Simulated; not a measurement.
# SnSe2 (layers cut from the bulk crystal): the gap up the ladder of methods, part 2 of 2

Which level of theory is worth its cost for the gap of SnSe2 (layers cut from the bulk crystal)?

Density functionals, hybrids and G0W0, plane waves, PAW. Known limits of the many-body steps: not at the basis limit; coarse mesh for a sheet; no spin-orbit coupling.

So far. Step 3 (PBE+SOC on the 6×6×1 mesh): The gap stands −0.02 eV against PBE. Step 4 (HSE06 on the 6×6×1 mesh): The gap stands +0.63 eV against PBE.

In doubt: masses and optical values from hybrid runs of this build are listed as unsure (step 6), which bears on the screening that GW takes from such a start.

## 5. G0W0@PBE, 6×6×1 mesh, 812 empty bands, screening to 65 eV, PAW set soft_1 files

Now the one-shot GW correction: screening in the RPA, then the self-energy of the levels asked for. This step takes PAW set soft_1 files.

This step: G0W0 on PBE, plane waves, PAW; PAW set soft_1.

File input.yaml:

```yaml
crystal:
  lattice:
    - [3.8397906219, 0.0, 0.0]
    - [-1.9198953109, 3.3253562237, 0.0]
    - [0.0, 0.0, 53.5]
  atoms:
    - { symbol: Se, position: [0.3333333333, 0.6666666667, 0.3582045063] }
    - { symbol: Sn, position: [0.0, 0.0, 0.3879861572] }
    - { symbol: Se, position: [0.6666666667, 0.3333333333, 0.4177714918] }
    - { symbol: Se, position: [0.3333333333, 0.6666666667, 0.4702486974] }
    - { symbol: Sn, position: [0.0, 0.0, 0.5] }
    - { symbol: Se, position: [0.6666666667, 0.3333333333, 0.5297513026] }
    - { symbol: Se, position: [0.3333333333, 0.6666666667, 0.5822285082] }
    - { symbol: Sn, position: [0.0, 0.0, 0.6120138428] }
    - { symbol: Se, position: [0.6666666667, 0.3333333333, 0.6417954937] }
  periodic: [true, true, false]
kpoints:
  mp_grid: { grid: [6, 6, 1] }
hamiltonian:
  xc: pbe
  pseudopotentials: { kind: paw, paw: { folder: soft_1 } }
scf:
  occupations: { method: fixed }
  convergence: { dr2_threshold: 1.0e-10 }
gw:
  n_empty_bands: 812
  ecut_chi: 65.0
  qp_bands: [v3, c3]
  qp_kpoints: band_edges
  screening: { model: contour_deformation }
```

Run with:

```console
$ dft run input.yaml --threads 2 --pin off --max-ram 92160MiB --backend cuda --events-out ev --progress --plain --runs-dir out --devices 1 --max-vram 13GiB
```

Numbers of over 12 decimals in the logs are rounded to 6 here.

What it wrote:

```text
GPUs: using 1 of 1 available (devices: 1).
[...]
GPU FFT provider: cuFFT
GPU libraries: cuBLAS 13.8.2, cuFFT 12.4.0, cuSOLVER 12.3.4
Crystal: 9 atoms, lattice volume = 683.124 Å³
Basis set: ecut = 420 eV, 13319 PW (Γ)
Bands: 83, of which v1, the nominal top of the filled ones, is band 69 counted from 1 (68 counted from 0)
Symmetry: 12 space group operations
[...]
k-points: 7 of 36
[...]
1    68     -6.0063   -17.2616     1.7874   -15.2235  0.7198    -6.2593    -6.2570  root
[...]
6    69     -6.3422   -17.1606     1.9143   -14.9647  0.7091    -6.6278    -6.6238  root
     6    70     -4.7628   -10.7927    -2.8551   -13.9923  0.7406    -4.4150    -4.4184  root
     6    71     -4.2441   -11.1236    -3.0983   -14.6473  0.7246    -3.8111    -3.8187  root
     6    72     -3.7310   -11.6706    -3.4083   -15.5452  0.7080    -3.2525    -3.2647  root
[key lines of the parts left out:]
SCF converged after 13 iterations
Free energy (F): -50890.301948 eV
Fermi energy:    -5.929191 eV
```

Run time: 1.9 min. Hardware: 1 × NVIDIA H100 80GB HBM3 (shared by 6 runs) with 2 threads of AMD EPYC 7R13 (Zen 3), shared host; peak memory 3.6 GiB; 2.9 min of CPU time.

Numbers from this step:

```
bands summed                                 : 881
plane waves in the screening matrix          : 881
G0W0 gap on the mesh                         : 1.227 eV
k of the valence top                         : 0, 0.1667, 0
k of the conduction bottom                   : 0, -0.5, 0
starting gap on the mesh                     : 0.6861 eV
least direct G0W0 gap on the computed points : 1.499 eV
```

The gap on the mesh goes from 0.69 eV to 1.23 eV, a correction of +0.54 eV. Between the two edge states, bare exchange in place of the xc potential would open the gap by 4.82 eV, and correlation takes back 4.28 eV. The start differs from the 0.64 eV found before because this mesh misses an edge.

## 6. G0W0@HSE06, 6×6×1 mesh, 377 empty bands, screening to 39 eV, PAW set soft_1 files

The same correction from a different start measures what one shot leaves open. Bands and cutoff are not those of the step before, so part of the change comes from them.

This step: G0W0 on HSE06, plane waves, PAW; PAW set soft_1.

input.yaml: that of step 5 with these lines changed.

```diff
@@ -19,3 +19,3 @@
 hamiltonian:
-  xc: pbe
+  xc: hse06
   pseudopotentials: { kind: paw, paw: { folder: soft_1 } }
@@ -23,6 +23,5 @@
   occupations: { method: fixed }
-  convergence: { dr2_threshold: 1.0e-10 }
 gw:
-  n_empty_bands: 812
-  ecut_chi: 65.0
+  n_empty_bands: 377
+  ecut_chi: 39
   qp_bands: [v3, c3]
```

What it wrote:

```text
GPUs: using 1 of 1 available (devices: 1).
[...]
GPU FFT provider: cuFFT
GPU libraries: cuBLAS 13.8.2, cuFFT 12.4.0, cuSOLVER 12.3.4
Crystal: 9 atoms, lattice volume = 683.124 Å³
Basis set: ecut = 420 eV, 13319 PW (Γ)
Bands: 83, of which v1, the nominal top of the filled ones, is band 69 counted from 1 (68 counted from 0)
Symmetry: 12 space group operations
[...]
k-points: 7 of 36
[...]
1    67     -6.5837   -17.4371     1.8459   -15.8671  0.7610    -6.3093    -6.3079  root
     1    68     -6.5637   -17.3263     1.9272   -15.7120  0.7652    -6.2526    -6.2508  root
[...]
6    69     -6.9290   -17.1943     1.9956   -15.4710  0.7581    -6.6583    -6.6567  root
     6    70     -4.6295   -10.4219    -2.6109   -13.6262  0.7839    -4.0301    -4.0360  root
     6    71     -4.0574   -10.7720    -2.7762   -14.2164  0.7729    -3.3787    -3.3892  root
     6    72     -3.4820   -11.3550    -3.0159   -15.0731  0.7613    -2.7627    -2.7797  root
[key lines of the parts left out:]
Free energy (F): -50911.636851 eV
Fermi energy:    -6.459891 eV
```

The job ended after 5.1 min (1 × NVIDIA H100 80GB HBM3 (shared by 6 runs) with 2 threads; peak memory 3.9 GiB).

This step gave:

```yaml
bands_summed: 446
plane_waves_in_the_screening_matrix: 313
g0w0_gap_on_the_mesh: 1.591 eV
k_of_the_valence_top: 0, 0.1667, 0
k_of_the_conduction_bottom: 0, -0.5, 0
starting_gap_on_the_mesh: 1.298 eV
least_direct_g0w0_gap_on_the_computed_points: 1.890 eV
```

Against the run with 6×6×1 mesh, 812 empty bands, screening to 65 eV, PAW set soft_1 files on PBE, the gap moves by +0.36 eV, while the start moved by +0.61 eV.

## 7. Gap and cost by level

Times are wall times on 1 × NVIDIA H100 80GB HBM3 (shared by 6 runs) with 2 threads of AMD EPYC 7R13 (Zen 3), shared host, good to a factor of about two. G0W0 rows are gaps on the mesh, lowered by the amount that the mesh misses the start's edges, a rough step that assumes the same correction there, and left as they are where G0W0 moved an edge. Each GW time includes its own self-consistent start, and the row with a band path holds that path's cost.

```tsv
level	mesh	empty bands, cutoff	gap (eV)	least direct gap (eV)	time
PBE	6×6×1	-	0.64	0.93	12 s
PBE+SOC	6×6×1	-	0.63	0.94	15 s
HSE06	6×6×1	-	1.27	1.56	2 min
G0W0@PBE	6×6×1	812, 65 eV	1.19	-	1.9 min
G0W0@HSE06	6×6×1	377, 39 eV	1.56	-	5.1 min
```

## 8. Outcome

| Item | Value |
| --- | --- |
| PBE | 0.64 eV |
| PBE+SOC | 0.63 eV |
| HSE06 | 1.27 eV |
| G0W0@PBE | 1.19 eV (881 bands) |
| G0W0@HSE06 | 1.56 eV (446 bands) |
| how G0W0 is read | gap on the mesh, lowered by the amount that the mesh misses the start's edges, a rough step that assumes the same correction there |
| known limits | not at the basis limit; coarse mesh for a sheet; no spin-orbit coupling |

**Reading.** The lowest rung within 0.25 eV of G0W0@PBE is HSE06 (1.27 eV), though that yardstick moves with the start of G0W0. Of the functionals, HSE06 lies nearest G0W0@PBE (+0.09 eV). The G0W0 values span 0.38 eV over their starting points, which themselves span 0.63 eV; the highest and lowest are at different counts of bands, so the spread is not like for like. Spin-orbit coupling changes the PBE gap by −0.02 eV; only rows marked SOC hold it. The G0W0 rows differ in bands and cutoff, so their differences hold a basis part of either sign. Bands and cutoff are finite, so the gap is not at the basis limit. The miss can reach some tenths of an eV and take either sign; the mesh is an error of its own. Mesh or cutoff lie under what a gap needs, so these runs test behaviour and cost; their gaps are not to be quoted. The mesh in the plane is coarse for a sheet; gap and any exciton binding can still move on denser ones.

[Paths, hosts, dates, memory and timing lines, banners, echoed tables and standing remarks are left out of the program output.]

[Logs are printed without paths, hosts, clocks, repeated set-up lines and the standing remarks that a program may print on its own settings, such as how far it seeks lower states.]

[Runs of the session that timed out or met a known fault of the program may be left out.]

[Cells called generated may have been cut or substituted from an entry of the Crystallography Open Database or the Materials Project.]

[Hosts, paths, dates, database ids (printed as entryN), source tags and the programs' standing remarks are cut or masked in the printed files.]
